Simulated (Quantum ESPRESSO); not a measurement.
# The valence band of MgSe as photoemission sees it, part 10 of 18

Wanted: projected DOS of MgSe, weighted into photoemission and X-ray emission spectra, at several levels of theory.

Quantum ESPRESSO 7.5; DFT, PBEsol, plane waves, ultrasoft GBRV pseudopotentials, scalar-relativistic (the session's first sound run).

So far. Step 6 (With spin–orbit coupling: self-consistent run): The run ends at a pressure of 0.06 GPa. Step 10 (Another volume: self-consistent run): The run ends at a pressure of 2.83 GPa.

The database entry behind the starting cell differs from later determinations by our own check (0.1 to 0.3 % short, probably kX units), so it need not match the best structure at ambient conditions.

### 11. Another volume: levels for the DOS

The levels for the density of states are solved on the fixed potential, without another SCF cycle.

The input, nscf.in:

```
&control
  calculation = 'nscf'
  prefix = 'pes'
  outdir = './tmp'
  pseudo_dir = './pp'
  verbosity = 'high'
/
&system
  ibrav = 0
  nat = 2
  ntyp = 2
  ecutwfc = 40.0
  ecutrho = 200.0
  occupations = 'smearing'
  nbnd = 16
  smearing = 'fd'
  degauss = 0.00147
/
&electrons
  conv_thr = 1.2e-08
  mixing_beta = 0.5
  electron_maxstep = 120
  diago_full_acc = .true.
/
ATOMIC_SPECIES
Se 78.9710 se_pbesol_v1.uspp.F.UPF
Mg 24.3050 mg_pbesol_v1.4.uspp.F.UPF
CELL_PARAMETERS angstrom
 0.000000000 2.688664403 2.688664403
 2.688664403 0.000000000 2.688664403
 2.688664403 2.688664403 0.000000000
ATOMIC_POSITIONS crystal
Se 0.500000000 0.500000000 0.500000000
Mg 0.000000000 0.000000000 0.000000000
K_POINTS automatic
14 14 14 0 0 0
```

Started as:

```bash
> OMP_NUM_THREADS=1 mpirun -n 4 pw.x -nk 4 -in nscf.in > nscf.out
```

What it wrote:

```text
[banner, memory and clock lines left out]
Program PWSCF v.7.5 starts

          URL

     Atomic positions and unit cell read from directory:
     ./tmp/pes.save/

     Message from routine setup:
     using ibrav=0 with symmetry is DISCOURAGED, use correct ibrav instead

     G-vector sticks info

     bravais-lattice index     =            0
     lattice parameter (alat)  =       7.1854  a.u.
     unit-cell volume          =     262.3230 (a.u.)^3
     number of atoms/cell      =            2
     number of atomic types    =            2
     number of electrons       =        16.00
     number of Kohn-Sham states=           16
     kinetic-energy cutoff     =      40.0000  Ry
     charge density cutoff     =     200.0000  Ry
     Exchange-correlation= SLA  PW   PSX  PSC
                           (   1   4  10   8   0   0   0)

     celldm(1)=   7.185392  celldm(2)=   0.000000  celldm(3)=   0.000000
     celldm(4)=   0.000000  celldm(5)=   0.000000  celldm(6)=   0.000000

     crystal axes: (cart. coord. in units of alat)
               a(1) = (   0.000000   0.707107   0.707107 )
               a(2) = (   0.707107   0.000000   0.707107 )
               a(3) = (   0.707107   0.707107   0.000000 )

     reciprocal axes: (cart. coord. in units 2 pi/alat)
               b(1) = ( -0.707107  0.707107  0.707107 )
               b(2) = (  0.707107 -0.707107  0.707107 )
               b(3) = (  0.707107  0.707107 -0.707107 )

     PseudoPot. # 1 for Se read from file:
     ./pp/se_pbesol_v1.uspp.F.UPF
     Pseudo is Ultrasoft + core correction, Zval =  6.0
     Generated by new atomic code, or converted to UPF format
     Using radial grid of  877 points,  6 beta functions with:
                l(1) =   0
                l(2) =   0
                l(3) =   1
                l(4) =   1
                l(5) =   2
                l(6) =   2
     Q(r) pseudized with  8 coefficients,  rinner =    1.300   1.300   1.300
                                                       1.300   1.300

     PseudoPot. # 2 for Mg read from file:
     ./pp/mg_pbesol_v1.4.uspp.F.UPF
     Pseudo is Ultrasoft, Zval = 10.0
     Generated by new atomic code, or converted to UPF format
     Using radial grid of  821 points,  7 beta functions with:
                l(1) =   0
                l(2) =   0
                l(3) =   0
                l(4) =   1
                l(5) =   1
                l(6) =   2
                l(7) =   2
     Q(r) pseudized with  8 coefficients,  rinner =    1.200   1.200   1.200
                                                       1.200   1.200

     atomic species   valence    mass     pseudopotential
     Se                6.00    78.97100     Se( 1.00)
     Mg               10.00    24.30500     Mg( 1.00)

     48 Sym. Ops., with inversion, found

                                    s                        frac. trans.

      isym =  1     identity

 cryst.   s( 1) = (     1          0          0      )
                  (     0          1          0      )
                  (     0          0          1      )

 cart.    s( 1) = (  1.0000000 -0.0000000  0.0000000 )
                  ( -0.0000000  1.0000000  0.0000000 )
                  ( -0.0000000  0.0000000  1.0000000 )

      isym =  2     180 deg rotation - cart. axis [0,0,1]

 cryst.   s( 2) = (     0          1         -1      )
                  (     1          0         -1      )
                  (     0          0         -1      )

 cart.    s( 2) = ( -1.0000000  0.0000000  0.0000000 )
                  (  0.0000000 -1.0000000  0.0000000 )
                  (  0.0000000 -0.0000000  1.0000000 )

      isym =  3     180 deg rotation - cart. axis [0,1,0]

 cryst.   s( 3) = (     0         -1          1      )
                  (     0         -1          0      )
                  (     1         -1          0      )

 cart.    s( 3) = ( -1.0000000 -0.0000000 -0.0000000 )
                  (  0.0000000  1.0000000 -0.0000000 )
                  (  0.0000000  0.0000000 -1.0000000 )

      isym =  4     180 deg rotation - cart. axis [1,0,0]

 cryst.   s( 4) = (    -1          0          0      )
                  (    -1          0          1      )
                  (    -1          1          0      )

 cart.    s( 4) = (  1.0000000  0.0000000 -0.0000000 )
                  ( -0.0000000 -1.0000000 -0.0000000 )
                  ( -0.0000000 -0.0000000 -1.0000000 )

      isym =  5     180 deg rotation - cart. axis [1,1,0]

 cryst.   s( 5) = (    -1          0          1      )
[...]
cart.    s( 5) = ( -0.0000000  1.0000000 -0.0000000 )
[...]
isym =  6     180 deg rotation - cart. axis [1,-1,0]

 cryst.   s( 6) = (     0         -1          0      )
[...]
cart.    s( 6) = (  0.0000000 -1.0000000 -0.0000000 )
[...]
isym =  7      90 deg rotation - cart. axis [0,0,-1]

 cryst.   s( 7) = (     0          1          0      )
[...]
cart.    s( 7) = (  0.0000000  1.0000000  0.0000000 )
[...]
isym =  8      90 deg rotation - cart. axis [0,0,1]

 cryst.   s( 8) = (     1          0         -1      )
[...]
cart.    s( 8) = ( -0.0000000 -1.0000000  0.0000000 )
[...]
isym =  9     180 deg rotation - cart. axis [1,0,1]

 cryst.   s( 9) = (    -1          1          0      )
[...]
cart.    s( 9) = (  0.0000000  0.0000000  1.0000000 )
[...]
isym = 10     180 deg rotation - cart. axis [-1,0,1]

 cryst.   s(10) = (     0          0         -1      )
[...]
cart.    s(10) = ( -0.0000000  0.0000000 -1.0000000 )
[...]
isym = 11      90 deg rotation - cart. axis [0,1,0]

 cryst.   s(11) = (     0          0          1      )
[...]
cart.    s(11) = ( -0.0000000 -0.0000000  1.0000000 )
[...]
isym = 12      90 deg rotation - cart. axis [0,-1,0]

 cryst.   s(12) = (     1         -1          0      )
[...]
cart.    s(12) = (  0.0000000 -0.0000000 -1.0000000 )
[...]
isym = 13     180 deg rotation - cart. axis [0,1,1]

 cryst.   s(13) = (     1          0          0      )
[...]
cart.    s(13) = ( -1.0000000  0.0000000 -0.0000000 )
[...]
isym = 14     180 deg rotation - cart. axis [0,1,-1]

 cryst.   s(14) = (    -1          0          0      )
[...]
cart.    s(14) = ( -1.0000000 -0.0000000  0.0000000 )
[...]
isym = 15      90 deg rotation - cart. axis [-1,0,0]

[...]
10.4878  13.6493  14.2039  14.2039  15.5606  15.5606  17.4438  19.3856

     occupation numbers
     1.0000   1.0000   1.0000   1.0000   1.0000   1.0000   1.0000   1.0000
     0.0000   0.0000   0.0000   0.0000   0.0000   0.0000   0.0000   0.0000

          k = 0.1515 0.1515-0.1515 (  1119 PWs)   bands (ev):

   -68.3121 -35.2717 -35.2702 -35.2702  -6.2011   3.9684   6.3255   6.3255
    10.7727  13.9308  13.9308  14.1034  15.8290  15.8290  16.9553  21.1748

     occupation numbers
     1.0000   1.0000   1.0000   1.0000   1.0000   1.0000   1.0000   1.0000
     0.0000   0.0000   0.0000   0.0000   0.0000   0.0000   0.0000   0.0000

          k = 0.2020 0.2020-0.2020 (  1119 PWs)   bands (ev):

[...]
occupation numbers
[...]
k = 0.2525 0.2525-0.2525 (  1131 PWs)   bands (ev):

[...]
occupation numbers
[...]
k = 0.3030 0.3030-0.3030 (  1131 PWs)   bands (ev):

[...]
occupation numbers
[...]
k =-0.3536-0.3536 0.3536 (  1104 PWs)   bands (ev):

[...]
occupation numbers
[...]
k = 0.1010-0.0000 0.0000 (  1127 PWs)   bands (ev):

[...]
occupation numbers
[...]
k = 0.1515 0.0505-0.0505 (  1125 PWs)   bands (ev):

[...]
occupation numbers
[...]
k = 0.2020 0.1010-0.1010 (  1120 PWs)   bands (ev):

[...]
occupation numbers
[...]
k = 0.2525 0.1515-0.1515 (  1121 PWs)   bands (ev):

[...]
occupation numbers
[...]
k = 0.3030 0.2020-0.2020 (  1118 PWs)   bands (ev):

[...]
occupation numbers
[...]
k = 0.3536 0.2525-0.2525 (  1124 PWs)   bands (ev):

[...]
occupation numbers
[...]
k =-0.3030-0.4041 0.4041 (  1123 PWs)   bands (ev):

[...]
occupation numbers
[...]
k =-0.2525-0.3536 0.3536 (  1125 PWs)   bands (ev):

[...]
occupation numbers
[...]
k =-0.2020-0.3030 0.3030 (  1128 PWs)   bands (ev):

[...]
k =-0.1515-0.2525 0.2525 (  1119 PWs)   bands (ev):

[...]
k =-0.1010-0.2020 0.2020 (  1122 PWs)   bands (ev):

[...]
k =-0.0505-0.1515 0.1515 (  1127 PWs)   bands (ev):

[...]
k = 0.0000-0.1010 0.1010 (  1131 PWs)   bands (ev):

[...]
k = 0.2020-0.0000 0.0000 (  1130 PWs)   bands (ev):

[...]
k = 0.2525 0.0505-0.0505 (  1119 PWs)   bands (ev):

[...]
k = 0.3030 0.1010-0.1010 (  1116 PWs)   bands (ev):

[...]
k = 0.3536 0.1515-0.1515 (  1110 PWs)   bands (ev):

[...]
k = 0.4041 0.2020-0.2020 (  1123 PWs)   bands (ev):

[...]
k =-0.2525-0.4546 0.4546 (  1119 PWs)   bands (ev):

[...]
k =-0.2020-0.4041 0.4041 (  1114 PWs)   bands (ev):

[...]
k =-0.1515-0.3536 0.3536 (  1127 PWs)   bands (ev):

[...]
k =-0.1010-0.3030 0.3030 (  1120 PWs)   bands (ev):

[...]
k =-0.0505-0.2525 0.2525 (  1119 PWs)   bands (ev):

[...]
k =-0.0000-0.2020 0.2020 (  1115 PWs)   bands (ev):

[...]
k = 0.3030-0.0000 0.0000 (  1118 PWs)   bands (ev):

[...]
k = 0.3536 0.0505-0.0505 (  1116 PWs)   bands (ev):

[...]
k =-0.2020-0.5051 0.5051 (  1115 PWs)   bands (ev):

[...]
k =-0.1515-0.4546 0.4546 (  1129 PWs)   bands (ev):

[...]
k =-0.1010-0.4041 0.4041 (  1124 PWs)   bands (ev):

[...]
k = 0.4041-0.0000 0.0000 (  1106 PWs)   bands (ev):

[...]
k = 0.0000-0.4041 0.4041 (  1119 PWs)   bands (ev):

[...]
k = 0.5556 0.0505-0.0505 (  1113 PWs)   bands (ev):

[...]
k = 0.0000-0.5051 0.5051 (  1135 PWs)   bands (ev):

[...]
k = 0.6061-0.0000 0.0000 (  1110 PWs)   bands (ev):

[...]
k =-0.7071 0.0000 0.0000 (  1106 PWs)   bands (ev):

[...]
k = 0.2020 0.1010 0.0000 (  1126 PWs)   bands (ev):

[...]
k = 0.2525 0.1515-0.0505 (  1120 PWs)   bands (ev):

[...]
k = 0.3030 0.2020-0.1010 (  1116 PWs)   bands (ev):

[...]
k = 0.3536 0.2525-0.1515 (  1121 PWs)   bands (ev):

[...]
k = 0.3030 0.1010 0.0000 (  1115 PWs)   bands (ev):

[...]
k = 0.3536 0.1515-0.0505 (  1115 PWs)   bands (ev):

[...]
k = 0.4041 0.2020-0.1010 (  1116 PWs)   bands (ev):

[...]
k = 0.4041 0.1010-0.0000 (  1115 PWs)   bands (ev):

[...]
k = 0.4546 0.1515-0.0505 (  1114 PWs)   bands (ev):

[...]
k = 0.5051 0.1010 0.0000 (  1113 PWs)   bands (ev):

[...]
k = 0.0000-0.4041 0.5051 (  1126 PWs)   bands (ev):

[...]
k = 0.0000-0.5051 0.6061 (  1125 PWs)   bands (ev):

[...]
k =-0.7071 0.1010 0.0000 (  1130 PWs)   bands (ev):

[...]
k = 0.4041 0.2020 0.0000 (  1117 PWs)   bands (ev):

[...]
k =-0.1515-0.4546 0.6566 (  1118 PWs)   bands (ev):

[...]
k =-0.1010-0.4041 0.6061 (  1124 PWs)   bands (ev):

[...]
k =-0.0505-0.3536 0.5556 (  1123 PWs)   bands (ev):

[...]
k =-0.0000-0.3030 0.5051 (  1118 PWs)   bands (ev):

[...]
occupation numbers
[...]
k =-0.1010-0.5051 0.7071 (  1118 PWs)   bands (ev):

[...]
occupation numbers
[...]
k =-0.0505-0.4546 0.6566 (  1121 PWs)   bands (ev):

[...]
occupation numbers
[...]
k = 0.0000-0.4041 0.6061 (  1127 PWs)   bands (ev):

[...]
occupation numbers
[...]
k =-0.7071 0.2020-0.0000 (  1130 PWs)   bands (ev):

[...]
occupation numbers
[...]
k =-0.1010-0.4041 0.7071 (  1121 PWs)   bands (ev):

[...]
occupation numbers
[...]
k =-0.0505-0.3536 0.6566 (  1124 PWs)   bands (ev):

   -68.3120 -35.2729 -35.2727 -35.2715  -5.0008   2.8294   3.1641   4.1649
    11.2669  13.2856  14.3125  14.5463  19.1894  19.9399  22.2480  23.5061

     occupation numbers
     1.0000   1.0000   1.0000   1.0000   1.0000   1.0000   1.0000   1.0000
     0.0000   0.0000   0.0000   0.0000   0.0000   0.0000   0.0000   0.0000

          k =-0.7071 0.3030-0.0000 (  1134 PWs)   bands (ev):

   -68.3120 -35.2730 -35.2725 -35.2717  -4.9813   2.8096   3.3403   3.9354
    11.0334  13.3079  13.9844  15.0144  19.7922  20.3191  21.6889  23.2710

     occupation numbers
     1.0000   1.0000   1.0000   1.0000   1.0000   1.0000   1.0000   1.0000
     0.0000   0.0000   0.0000   0.0000   0.0000   0.0000   0.0000   0.0000

     the Fermi energy is     7.1718 ev
     (compare with:     7.1992 eV, computed in scf)

     XML data file, pseudopotentials, collected wavefunctions

                                        0.00s GPU  (    1644 calls)
```

Elapsed: 10 s, on 4 MPI ranks of Arm Neoverse V2, shared host; 40 s of CPU time.

Numbers from this step:

| Item | Value |
| --- | --- |
| Fermi energy | 7.172 eV |

(Part 10 of 18 ends here.)

[Logs are printed without paths, hosts, clocks, repeated set-up lines and the standing remarks that a program may print on its own settings, such as how far it seeks lower states.]

[Hosts, paths, dates, database ids (printed as entryN), source tags and the programs' standing remarks are cut or masked in the printed files.]

[Maps of the electrostatic potential energy from the unnamed code leave out the sawtooth potential of an applied field or a dipole correction, so their vacuum need not be flat; work functions include it.]

[Peak lists hold at most the 14 tallest peaks of each spectrum; further lines can be left out.]
